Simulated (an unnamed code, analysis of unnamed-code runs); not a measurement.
# monolayer Bi2Se3 with C_Se, part 2 of 2

We look for the structure, spin, formation energy and gap states of neutral C_Se in monolayer Bi2Se3. Model: a cell of 45 host atoms with 1 Se taken out and 1 C put in.

unnamed code; plane-wave PAW DFT, LDA; supercells relaxed in a periodic cell with vacuum, the primitive cell and the final single points with the Coulomb interaction cut along the normal.

So far, gap on the k-mesh (eV): step 4 (band edges against the vacuum level) 0.878.

## (6) Energies and states on the vacuum scale

Level of this step: plane-wave PAW DFT, LDA, Coulomb cut-off along the normal; single point of a defect in a monolayer on the structure relaxed with LDA; PAW set soft_1 (unnamed code).

Single points with the cut-off give energies without the images along the normal, and levels against the vacuum; the images in the plane remain.

The cell differs from the one that the last finished run ended in (c 21.000 → 41.000 Å).

File q0_M2.point.lda/input.yaml:

```yaml
crystal:
  lattice:
    - [12.23310475, 0.0, 0.0]
    - [-6.11655237, 10.59417948, 0.0]
    - [0.0, 0.0, 41.0]
  atoms:
    - { symbol: Bi, position: [0.11118652, 0.22213624, 0.54680533] }
    - { symbol: Bi, position: [0.22133357, 0.11010877, 0.45374385] }
[... 13 atom lines left out ...]
    - { symbol: Bi, position: [0.4510495, 0.23543785, 0.54791549] }
[... 4 atom lines left out ...]
    - { symbol: Bi, position: [0.45111127, 0.54893609, 0.54791215] }
[... 3 atom lines left out ...]
    - { symbol: C, position: [0.55556777, 0.44442326, 0.56468915] }
[... 10 atom lines left out ...]
    - { symbol: Bi, position: [0.76448342, 0.54893093, 0.5479024] }
[... 3 atom lines left out ...]
    - { symbol: Se, position: [0.8852469, 0.44231656, 0.58486693] }
[... 4 atom lines left out ...]
    - { symbol: Se, position: [0.88532866, 0.77610886, 0.58487573] }
  periodic: [true, true, false]
basis:
  ecutwfc: 420
  xc_grid: 2
hamiltonian:
  xc: lda
  pseudopotentials: { kind: paw, paw: { folder: soft_1 }, xc_functional: pbe }
kpoints:
  mp_grid: { grid: [2, 2, 1] }
magnetization:
  spin_polarized: true
  initial_magnetization: 2
  spin_locking: { lock_magnetization: hard }
scf:
  occupations: { method: fermi_dirac, width: 0.01 }
  max_iter: 100
output:
  forces: true
  eigenvalues: true
  eigenstates: { localisation: true }
  populations: true
  band_densities: [{ bands: [v1, v1] }, { bands: [c1, c1] }]
  write_density: true
  write_potential: true
  volumetric_format: npy
checkpoint:
  write: "../q0_M2.point.lda.run"
  compress: false
  write_wavefunctions: false
  write_every: 100000
```

Launch:

```console
dft run input.yaml --threads 32 --pin off --max-ram 84787MiB --backend cuda --events-out ev --progress --plain --runs-dir out --max-vram 78GiB
```

Log:

```text
[...]
Crystal: 45 atoms, lattice volume = 5313.588 Å³
Basis set: ecut = 420 eV, 103943 PW (Γ), exchange–correlation on 180×180×576 points (8 copies of the dense FFT grid, shifted against one another)
Bands: 416, of which v1, the nominal top of the filled ones, is band 345 counted from 1 (344 counted from 0)
[...]
SCF iter   2: F=—  HF=-357802.116263 eV  |F-HF|=—  |Δ(HF+E_count)|=    4.14e0  Δρ=7.55e-3 (↑7.55e-3 ↓6.49e-3)  dr2=2.55e1  dr2_m=7.18e-2  M=2.000 μB ∫|m|=2.029 μB  β_m=0.61  ethr=3.10e-3  ⟨swp⟩=2.0  H [...]
[...]
SCF iter  23: F=-357797.489017 eV  HF=-357797.489020 eV  |F-HF|=2.59e-6  |Δ(HF+E_count)|=   2.47e-7  Δρ=1.25e-6 (↑1.06e-6 ↓1.25e-6)  dr2=2.67e-6  dr2_m=4.36e-9  M=2.000 μB ∫|m|=2.092 μB  β_m=1.00  eth [...]
SCF iter  24: F=-357797.489019 eV  HF=-357797.489019 eV  |F-HF|=9.19e-7  |Δ(HF+E_count)|=   1.39e-7  Δρ=5.66e-7 (↑4.71e-7 ↓5.66e-7)  dr2=9.39e-7  dr2_m=7.08e-10  M=2.000 μB ∫|m|=2.092 μB  β_m=1.00  et [...]
[...]
SCF 1 converged in 26 iterations: F = -357797.489019 eV  dr2 = 7.34e-9
[...]
SCF converged after 26 iterations
[...]
--- Löwdin populations: 45 sites ---
[...]
spilling = 0.002675 (of n_electrons = 690.000000)
--- Band densities, each state counted as filled ---
[...]
```

Run time: 37 s. Hardware: 1 × NVIDIA GB200 with 32 threads of Arm Neoverse V2, shared host; peak memory 9.4 GiB; 9.8 min of CPU time.

With the cut-off the largest force on the relaxed structure is 0.013 eV/Å, so the structure stays at rest.

States next to the filling edge at the first k-point, on the run's own zero (eigenstates.tsv). The participation number counts the atoms that a state is spread over, of 45; bands count from 0.

| spin | band | energy (eV) | occupation | participation | largest share on | share |
| --- | --- | --- | --- | --- | --- | --- |
| down | 339 | -6.417 | 1.00 | 28.4 | Se15 | 0.08 |
| down | 340 | -6.395 | 1.00 | 28.1 | Se35 | 0.06 |
| down | 341 | -6.361 | 1.00 | 29.5 | Se28 | 0.06 |
| down | 342 | -6.360 | 1.00 | 29.4 | Se33 | 0.06 |
| down | 343 | -6.007 | 1.00 | 15.9 | C25 | 0.17 |
| down | 344 | -6.003 | 1.00 | 15.8 | C25 | 0.17 |
| down | 345 | -5.638 | 0.00 | 8.0 | C25 | 0.33 |
| down | 346 | -5.005 | 0.00 | 17.0 | C25 | 0.20 |
| down | 347 | -4.477 | 0.00 | 31.6 | Se39 | 0.06 |
| down | 348 | -4.477 | 0.00 | 31.6 | Se19 | 0.06 |
| down | 349 | -4.431 | 0.00 | 30.4 | Se30 | 0.05 |
| up | 340 | -6.417 | 1.00 | 24.1 | Se28 | 0.07 |
| up | 341 | -6.375 | 1.00 | 29.4 | Se28 | 0.07 |
| up | 342 | -6.375 | 1.00 | 29.2 | Se33 | 0.06 |
| up | 343 | -6.283 | 1.00 | 10.5 | C25 | 0.27 |
| up | 344 | -6.168 | 1.00 | 19.0 | C25 | 0.13 |
| up | 345 | -6.167 | 1.00 | 19.0 | C25 | 0.13 |
| up | 346 | -5.199 | 0.00 | 37.8 | C25 | 0.05 |
| up | 347 | -4.494 | 0.00 | 31.6 | Se39 | 0.06 |
| up | 348 | -4.493 | 0.00 | 31.6 | Se19 | 0.06 |
| up | 349 | -4.443 | 0.00 | 30.2 | Se44 | 0.05 |
| up | 350 | -4.442 | 0.00 | 30.4 | Bi6 | 0.05 |

The largest moments in the atoms' spheres: C25 0.71, Se23 0.04, Se18 0.04, Se3 0.04, Se38 0.04, Se8 0.04 μB.

Formation energy from total energies, with Se (trigonal (grey) selenium) and C (diamond) as references:

| total moment (μB) | formation energy (eV) |
| --- | --- |
| 0 | 5.97 |
| 2 | 5.87 |

At the limits that the elements set: 5.35 eV (Bi-rich) and 5.87 eV (Se-rich); other compounds of these elements are not counted.

Levels in the gap that spread over about a quarter of the atoms at most (wider ones, and those within about 0.1 eV of an edge, are left out):

| spin | occupation | above the perfect sheet's valence top (eV) | atoms it spreads over |
| --- | --- | --- | --- |
| down | 0.00 | 0.53 | 8.0 |

## (7) What came out

* valence top of the perfect sheet below vacuum: 6.17 eV
* gap of the perfect sheet (LDA), on this mesh alone: 0.88 eV
* largest displacement, common shift taken out: 0.81 Å
* atoms nearest to the centre: C 0.81, Bi 2.67, Bi 2.67, Bi 2.68, Se 4.05, Se 4.05, Se 4.05, Se 4.05, Se 4.05, Se 4.05 Å
* formation energy, elements as references (LDA): 5.87 eV
* moment of the lowest state among those obtained: 2 μB
* levels over 0.1 eV inside the gap, on about a quarter of the atoms or fewer: 1
* further levels over 0.1 eV inside the gap, spread wider: 2

Under LDA the neutral defect costs 5.87 eV against the perfect sheet and the elements' reference phases, lowest with the moment held at 2 μB; the state with 0 μB lies 0.10 eV higher. 1 localised Kohn–Sham level lies inside the gap, counting those on about a quarter of the atoms or fewer and clear of the band edges; the lowest empty one is 0.35 eV below the conduction bottom. 2 more levels lie inside the gap, spread over more atoms. What this leaves open: the images lie 12.2 Å apart in the plane; semilocal functionals make the gap too small and spread bound carriers; Kohn–Sham levels are not transition levels, and excitons, strong in sheets, are left out; spin–orbit coupling, which matters for the heavy atoms here, is left out; a free-standing sheet, no substrate.

[Logs are printed without paths, hosts, clocks, repeated set-up lines and the standing remarks that a program may print on its own settings, such as how far it seeks lower states.]

[Hosts, paths, dates, database ids (printed as entryN), source tags and the programs' standing remarks are cut or masked in the printed files.]

[Maps of the electrostatic potential energy from the unnamed code leave out the sawtooth potential of an applied field or a dipole correction, so their vacuum need not be flat.]
